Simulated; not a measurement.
In doubt: masses and optical values from hybrid runs of this build are listed as unsure, which bears on the screening that GW takes from such a start; one-shot GW on d or f shells is unsure, so the values of those runs are not to be relied on.

Rows from a G0W0 calculation on Rb2ScCuF6 (Fm-3m) (G0W0 on PBE0, plane waves, PAW; PAW set soft_1; 4×4×4 mesh, 892 empty bands, screening to 180 eV, PAW set soft_1 files), in eV. Spin-orbit coupling is left out.

| row | k | band | start | Σx | Σc at the solution | Vxc |
| --- | --- | --- | --- | --- | --- | --- |
| A | Γ | c1 | 9.428 | -6.579 | -3.238 | -10.424 |
| B | Γ | v1 | 4.775 | -46.636 | 6.746 | -39.475 |
| C | (0.000, 0.000, -0.500) | c3 | 10.452 | -10.885 | -5.105 | -17.587 |
| D | (0.000, 0.000, -0.500) | v1 | 4.894 | -46.900 | 6.782 | -39.705 |
| E | Γ | c2 | 10.425 | -11.097 | -5.023 | -17.714 |
| F | (0.000, 0.000, -0.500) | c1 | 10.449 | -10.951 | -5.059 | -17.608 |

**Question.** Give the quasiparticle energies and the shift of each level.

The quasiparticle equation reads E = start + Σx + Σc(E) − Vxc.

| row | E (eV) | shift (eV) |
| --- | --- | --- |
| A | 10.035 | +0.607 |
| B | 4.360 | −0.415 |
| C | 12.049 | +1.597 |
| D | 4.480 | −0.413 |
| E | 12.018 | +1.593 |
| F | 12.047 | +1.597 |

Limits: not at the basis limit; d shell near the gap, gap tends to lie low; no spin-orbit coupling.

Cost of the run (G0W0, PBE0, Rb2ScCuF6, 10 atoms, k-mesh 4×4×4, cutoff 420 eV, 892 empty bands, screening cutoff 180 eV, contour deformation): 2.1 min of wall time on 1 × NVIDIA H100 80GB HBM3 (shared by up to 6 runs) with 2 threads of AMD EPYC 7R13 (Zen 3), shared host.

[Runs of the session that timed out or met a known fault of the program may be left out.]

[Cells called generated may have been cut or substituted from an entry of the Crystallography Open Database or the Materials Project.]

[Hosts, paths, dates, database ids (printed as entryN), source tags and the programs' standing remarks are cut or masked in the printed files.]
